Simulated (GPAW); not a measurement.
# Optical response of TlCl

Wanted: where TlCl starts to absorb, how strongly, and its refractive index. The cell comes from an older database entry, whose edges can differ from later determinations, mostly by under a per cent.

Main program and level: GPAW 26.7.0; DFT, PBE, plane-wave PAW (GPAW data sets), scalar-relativistic, RPA, optical limit.

The database entry behind the starting cell differs from later determinations by our own check (0.1 to 0.3 % short, probably kX units), so it need not match the best structure at ambient conditions.

### Step 1. Set-up

It takes space group Pm-3m (No. 221, cubic). The conventional cell has a = 3.834 Å, b = 3.834 Å, c = 3.834 Å, α = 90.00°, β = 90.00°, γ = 90.00°. Tl has 8 Cl at 3.32 Å nearest. Cl has 8 Tl at 3.32 Å nearest. Farther neighbours and most contacts between anions are not listed.

### Step 2. Ground state

The self-consistent density comes first; it also tells whether there is a gap, which decides the occupations and the need for a Drude term.

This step: DFT, PBE, plane-wave PAW (GPAW data sets), scalar-relativistic, ground state (GPAW 26.7.0).

The input, gs.py:

```python
from ase import Atoms
from ase.dft.bandgap import bandgap
from gpaw import GPAW, PW, FermiDirac

atoms = Atoms(['Tl', 'Cl'],
              cell=[[3.834000000000, 0.000000000000, 0.000000000000],
                    [0.000000000000, 3.834000000000, 0.000000000000],
                    [0.000000000000, 0.000000000000, 3.834000000000]],
              scaled_positions=[[0.000000000000, 0.000000000000, 0.000000000000],
                                [0.500000000000, 0.500000000000, 0.500000000000]],
              pbc=[True, True, True])
atoms.calc = GPAW(mode=PW(500), xc='PBE', kpts={'size': (6, 6, 6), 'gamma': True},
                  occupations=FermiDirac(0.05), maxiter=150, txt='gs.txt')
print('energy (eV)', atoms.get_potential_energy())
print('Fermi level (eV)', atoms.calc.get_fermi_level())
print('valence electrons', atoms.calc.get_number_of_electrons())
print('gap (eV)', bandgap(atoms.calc, output=None)[0])
print('direct gap (eV)', bandgap(atoms.calc, direct=True, output=None)[0])
atoms.calc.write('gs.gpw')
```

Started as:

```console
$ OMP_NUM_THREADS=1 python gs.py
```

Numbers of over 12 decimals in the logs are rounded to 6 here.

Output:

```text
__  _  _
 | _ |_)|_||  |
 |__||  | ||/\| - 26.7.0

Versions:
  Python: 3.12.14
  ASE:    3.29.0
  Numpy:  2.5.5
  Scipy:  1.18.1
  Libxc:  7.0.0

Input parameters:
  mode=PW(ecut=500.0),
  kpts=MonkhorstPack(size=(6, 6, 6), gamma=True),
  maxiter=150,
  occupations=Occupations(name='fermi-dirac', width=0.05, fixmagmom=False),
  xc=XC(name='PBE')

Diagonalizing LCAO Hamiltonian
Converting LCAO to pw mode
   .--------.
  /|        |
 * |        |
 | |  Cl    |
 | |        |
 | .--------.
 |/        /
 Tl-------*

Atoms  # Å, Bohr magnetons
|   | symbol |        x |        y |        z |    initial magnetic moments |
| 0 |     Tl | 0.000000 | 0.000000 | 0.000000 | ( 0.0000,  0.0000,  0.0000) |
| 1 |     Cl | 1.917000 | 1.917000 | 1.917000 | ( 0.0000,  0.0000,  0.0000) |

Unit cell  # Å
| periodic |        x |        y |        z |  lengths |    angles |
|      yes | 3.834000 | 0.000000 | 0.000000 | 3.834000 | 90.000000 |
|      yes | 0.000000 | 3.834000 | 0.000000 | 3.834000 | 90.000000 |
|      yes | 0.000000 | 0.000000 | 3.834000 | 3.834000 | 90.000000 |

Number of symmetries: 48
Symmetry operations  # r_c * U_cc + t_c -> r_c
|    | kind |            matrix            |
|  0 |  E   |  1, 0, 0,  0, 1, 0,  0, 0, 1 |
|  1 |  σ   |  1, 0, 0,  0, 1, 0,  0, 0,-1 |
|  2 |  σ   |  1, 0, 0,  0, 0, 1,  0, 1, 0 |
|  3 |  C4  |  1, 0, 0,  0, 0, 1,  0,-1, 0 |
|  4 |  C4  |  1, 0, 0,  0, 0,-1,  0, 1, 0 |
|  5 |  σ   |  1, 0, 0,  0, 0,-1,  0,-1, 0 |
|  6 |  σ   |  1, 0, 0,  0,-1, 0,  0, 0, 1 |
|  7 |  C2  |  1, 0, 0,  0,-1, 0,  0, 0,-1 |
|  8 |  σ   |  0, 1, 0,  1, 0, 0,  0, 0, 1 |
|  9 |  C2  |  0, 1, 0,  1, 0, 0,  0, 0,-1 |
| 10 |  C3  |  0, 1, 0,  0, 0, 1,  1, 0, 0 |
| 11 |  S6  |  0, 1, 0,  0, 0, 1, -1, 0, 0 |
| 12 |  S6  |  0, 1, 0,  0, 0,-1,  1, 0, 0 |
| 13 |  C3  |  0, 1, 0,  0, 0,-1, -1, 0, 0 |
| 14 |  C4  |  0, 1, 0, -1, 0, 0,  0, 0, 1 |
| 15 |  S4  |  0, 1, 0, -1, 0, 0,  0, 0,-1 |
| 16 |  C3  |  0, 0, 1,  1, 0, 0,  0, 1, 0 |
| 17 |  S6  |  0, 0, 1,  1, 0, 0,  0,-1, 0 |
| 18 |  σ   |  0, 0, 1,  0, 1, 0,  1, 0, 0 |
| 19 |  C4  |  0, 0, 1,  0, 1, 0, -1, 0, 0 |
| 20 |  C2  |  0, 0, 1,  0,-1, 0,  1, 0, 0 |
| 21 |  S4  |  0, 0, 1,  0,-1, 0, -1, 0, 0 |
| 22 |  S6  |  0, 0, 1, -1, 0, 0,  0, 1, 0 |
| 23 |  C3  |  0, 0, 1, -1, 0, 0,  0,-1, 0 |
| 24 |  S6  |  0, 0,-1,  1, 0, 0,  0, 1, 0 |
| 25 |  C3  |  0, 0,-1,  1, 0, 0,  0,-1, 0 |
| 26 |  C4  |  0, 0,-1,  0, 1, 0,  1, 0, 0 |
| 27 |  σ   |  0, 0,-1,  0, 1, 0, -1, 0, 0 |
| 28 |  S4  |  0, 0,-1,  0,-1, 0,  1, 0, 0 |
| 29 |  C2  |  0, 0,-1,  0,-1, 0, -1, 0, 0 |
| 30 |  C3  |  0, 0,-1, -1, 0, 0,  0, 1, 0 |
| 31 |  S6  |  0, 0,-1, -1, 0, 0,  0,-1, 0 |
| 32 |  C4  |  0,-1, 0,  1, 0, 0,  0, 0, 1 |
| 33 |  S4  |  0,-1, 0,  1, 0, 0,  0, 0,-1 |
| 34 |  S6  |  0,-1, 0,  0, 0, 1,  1, 0, 0 |
| 35 |  C3  |  0,-1, 0,  0, 0, 1, -1, 0, 0 |
| 36 |  C3  |  0,-1, 0,  0, 0,-1,  1, 0, 0 |
| 37 |  S6  |  0,-1, 0,  0, 0,-1, -1, 0, 0 |
| 38 |  σ   |  0,-1, 0, -1, 0, 0,  0, 0, 1 |
| 39 |  C2  |  0,-1, 0, -1, 0, 0,  0, 0,-1 |
| 40 |  σ   | -1, 0, 0,  0, 1, 0,  0, 0, 1 |
| 41 |  C2  | -1, 0, 0,  0, 1, 0,  0, 0,-1 |
| 42 |  C2  | -1, 0, 0,  0, 0, 1,  0, 1, 0 |
| 43 |  S4  | -1, 0, 0,  0, 0, 1,  0,-1, 0 |
| 44 |  S4  | -1, 0, 0,  0, 0,-1,  0, 1, 0 |
| 45 |  C2  | -1, 0, 0,  0, 0,-1,  0,-1, 0 |
| 46 |  C2  | -1, 0, 0,  0,-1, 0,  0, 0, 1 |
| 47 |  i   | -1, 0, 0,  0,-1, 0,  0, 0,-1 |

BZ-sampling:
  Number of BZ points: 216
  Number of IBZ points: 20

  Monkhorst-Pack size: [6, 6, 6]
  Monkhorst-Pack shift: [0.083333, 0.083333, 0.083333]

K-points  # in reciprocal-cell coordinates
|     |                                coordinates |     weight |
|   0 | (  0.00000000,   0.00000000,   0.00000000) | 0.00462963 |
|   1 | (  0.16666667,   0.00000000,   0.00000000) | 0.02777778 |
|   2 | (  0.16666667,   0.16666667,   0.00000000) | 0.05555556 |
|   3 | (  0.16666667,   0.16666667,   0.16666667) | 0.03703704 |
|   4 | (  0.33333333,   0.00000000,   0.00000000) | 0.02777778 |
|   5 | (  0.33333333,   0.16666667,   0.00000000) | 0.11111111 |
|   6 | (  0.33333333,   0.16666667,   0.16666667) | 0.11111111 |
|   7 | (  0.33333333,   0.33333333,   0.00000000) | 0.05555556 |
|   8 | (  0.33333333,   0.33333333,   0.16666667) | 0.11111111 |
|   9 | (  0.33333333,   0.33333333,   0.33333333) | 0.03703704 |
| ... |                                            |            |
|  19 | (  0.50000000,   0.50000000,   0.50000000) | 0.00462963 |

Plane wave coefficients: 1472
Cutoff: 500.0 eV

Spin-components: 1 (collinear spins)
Bands:           13
Projectors:      11
Spin-degeneracy: 2
Datatype:        complex128

Parallelization:
  kpt:    1
  domain: 1
  band:   1

Density:
  Valence electrons: 20.0
  Components: 1
  Grid points: [20 20 20]
  Charge: 0.0  # |e|

Potential:
  Grid points: [20 20 20]

species:
  Tl:
    name:    Thallium
    id:
    Z:       81.0
    valence: 13
    core:    68
    charge:  0.0  # [|e|]
    compensation charges:
      type: gauss
      rc: 0.38  # [Å]
      lmax: 2
    cutoffs:
      filter: 2.11  # [Å]
      core: 2.55  # [Å]
    projectors
    | kind |    occ | energy [eV] | rcut [Å] |
    |   6s |  2.000 |      -9.493 |    1.212 |
    |   6p |  1.000 |      -2.379 |    1.270 |
    |   5d | 10.000 |     -15.517 |    1.191 |
    |    s |        |      17.718 |    1.212 |
    |    p |        |      24.832 |    1.270 |
    |    d |        |      11.695 |    1.191 |

    Using partial waves for Tl as LCAO basis

  Cl:
    name:    Chlorine
    id:
    Z:       17.0
    valence: 7
    core:    10
    charge:  0.0  # [|e|]
    compensation charges:
      type: gauss
      rc: 0.25  # [Å]
      lmax: 2
    cutoffs:
      filter: 1.40  # [Å]
      core: 1.49  # [Å]
    projectors
    | kind |    occ | energy [eV] | rcut [Å] |
    |   3s |  2.000 |     -20.689 |    0.794 |
    |   3p |  5.000 |      -8.594 |    0.794 |
    |    s |        |       6.523 |    0.794 |
    |    p |        |      18.617 |    0.794 |
    |    d |        |       0.000 |    0.794 |

    Using partial waves for Cl as LCAO basis

Reference energy: -562599.929667  # eV

eigensolver:
  PPCG
  Converge bands: occupied
  niter=2

density mixing:
  MSR1-Mixer
  Pratt-step length: 0.05
  Maximum mixing coefficient: 0.75
  Old densities: 10
  SVD Regularization: 0.005
  Good broyden scale: 1.0
  Trust region scale: 1.0
  Backstep threshold: 4.0
  History deletion threshold: 6.0
  Fourier metric: weight=20.0, sigma=0.015

occupation numbers:
  Fermi-Dirac:
    width: 0.0500  # eV

poisson solver:
  ecut: 4000.0  # eV

xc functional:
  name: PBE with 2 nearest neighbor stencil

convergence criteria:
- Maximum [total energy] change in last 3 cyles: 0.0005 eV / valence electron
- Maximum integral of absolute [dens]ity change: 0.0001 electrons / valence electron
- Maximum integral of absolute [eigenst]ate change: 4e-08 eV^2 / valence electron
maximum number of iterations: 150

SCF iterations
|iter     |      energy | eigst |  dens |
|iter:   1||   -6.572895 | -0.77 |       |
|iter:   2||   -6.496163 | -2.15 | -1.31 |
|iter:   3||   -6.218628 | -1.47 | -1.35 |
|iter:   4||   -6.217053 | -3.50 | -1.87 |
|iter:   5||   -6.217333c| -4.34 | -2.26 |
|iter:   6||   -6.217380c| -5.62 | -3.12 |
|iter:   7||   -6.217388c| -6.78 | -3.55 |
|iter:   8||   -6.217389c| -7.66c| -4.44c|

Converged in 8 steps
SCF loop duration: 3.357 s (0.420 s/step)
Energy contributions relative to reference atoms: (reference = -562599.929667)

Energy contributions:
  Kinetic:          12.677533
  Coulomb:         -13.068476
  Zero:              0.049703
  External:          0.000000
  Xc:               -5.876149
  Entropy:          -0.000000
  Spinorbit:         0.000000
  ----------------------------
  Free energy:      -6.217389
  Extrapolated:     -6.217389

dipole moment: (-15.885757, -15.885757, -15.885757)  # |e|*Ang

Fermi level: 4.281
Eigenvalues  # (at kpt = [0.000, 0.000, 0.000])
| band index |      eig [eV] | occ [0-2] |
|          0 |       -10.504 |     2.000 |
|        ... |               |           |
|          2 |        -6.652 |     2.000 |
|          3 |        -6.410 |     2.000 |
|          4 |        -6.410 |     2.000 |
|          5 |        -6.410 |     2.000 |
|          6 |        -1.233 |     2.000 |
|          7 |         1.745 |     2.000 |
|          8 |         1.745 |     2.000 |
|          9 |         1.745 |     2.000 |
|         10 |        11.051 |     0.000 |
|         11 |        11.051 |     0.000 |
|         12 |        11.051 |     0.000 |

Gap: 2.026 eV
Transition (v -> c):
  (s=0, k=10, n=9, [0.50, 0.00, 0.00]) -> (s=0, k=10, n=10, [0.50, 0.00, 0.00])
No difference between direct/indirect transitions

--- standard output ---
energy (eV) -6.217389
Fermi level (eV) 4.281038
valence electrons 20.0
gap (eV) 2.025673
direct gap (eV) 2.025673
```

The job ended after 4.7 s (1 thread of Arm Neoverse V2, shared host; peak memory 0.14 GiB).

Read-outs, printed or worked out from the files:

```
energy                 : -6.217 eV
Fermi energy           : 4.281 eV
gap on the k-mesh      : 2.026 eV
direct gap on the mesh : 2.026 eV
electrons              : 20
```

There is a gap, 2.03 eV on this mesh (points off the mesh can give less), so no carriers' term is needed.

### Step 3. Bands for the response

At the fixed density, many empty bands are solved on the mesh of the response, since the spectrum sums over them.

This step: DFT, PBE, plane-wave PAW (GPAW data sets), scalar-relativistic, bands at fixed density (GPAW 26.7.0).

The input, nscf.py:

```python
from ase.dft.bandgap import bandgap
from gpaw import GPAW, FermiDirac

calc = GPAW('gs.gpw').fixed_density(kpts={'size': (9, 9, 9), 'gamma': True}, nbands=45, convergence={'bands': 39},
                                    occupations=FermiDirac(0.001), txt='nscf.txt')
print('gap (eV)', bandgap(calc, output=None)[0])
print('direct gap (eV)', bandgap(calc, direct=True, output=None)[0])
print('top band over the Fermi level (eV)', min(calc.get_eigenvalues(kpt=k)[38] for k in range(len(calc.get_ibz_k_points()))) - calc.get_fermi_level())
calc.write('full.gpw', mode='all')
```

Started as:

```console
$ OMP_NUM_THREADS=1 python nscf.py
```

Output:

```text
Diagonalizing LCAO Hamiltonian
Converting LCAO to pw mode
convergence criteria:
- Maximum integral of absolute [eigenst]ate change: 4e-08 eV^2 / valence electron
maximum number of iterations: 150

SCF iterations
|iter     |      energy | eigst |  dens |
|iter:   1||             | +3.63 |       |
|iter:   2||             | +2.27 |       |
|iter:   3||             | +1.31 |       |
|iter:   4||             | +0.29 |       |
|iter:   5||             | -0.52 |       |
|iter:   6||             | -1.37 |       |
|iter:   7||             | -2.16 |       |
|iter:   8||             | -2.98 |       |
|iter:   9||             | -3.75 |       |
|iter:  10||             | -4.53 |       |
|iter:  11||             | -5.26 |       |
|iter:  12||             | -6.00 |       |
|iter:  13||             | -6.66 |       |
|iter:  14||             | -7.15 |       |
|iter:  15||             | -7.59c|       |
SCF steps: 15
  __  _  _
 | _ |_)|_||  |
 |__||  | ||/\| - 26.7.0

Versions:
  Python: 3.12.14
  ASE:    3.29.0
  Numpy:  2.5.5
  Scipy:  1.18.1
  Libxc:  7.0.0

Input parameters:
  mode=PW(ecut=500.0),
  convergence={'bands': 39},
  gpts=array([20, 20, 20]),
  kpts=MonkhorstPack(size=(9, 9, 9), gamma=True),
  maxiter=150,
  nbands=45,
  occupations=Occupations(name='fermi-dirac', width=0.001, fixmagmom=False),
  parallel={},
  xc=XC(name='PBE')

--- standard output ---
gap (eV) 2.320636
direct gap (eV) 2.320636
top band over the Fermi level (eV) 30.169299
```

Elapsed: 36 s, on 1 thread; peak memory 0.19 GiB.

Read-outs, printed or worked out from the files:

| Property | Result |
| --- | --- |
| gap on the k-mesh | 2.321 eV |
| direct gap on the mesh | 2.321 eV |

[end of part 1 of 2]

[Machine, clock and banner lines and Python warnings are left out of the logs.]

[Logs are printed without paths, hosts, clocks, repeated set-up lines and the standing remarks that a program may print on its own settings, such as how far it seeks lower states.]

[Hosts, paths, dates, database ids (printed as entryN), source tags and the programs' standing remarks are cut or masked in the printed files.]
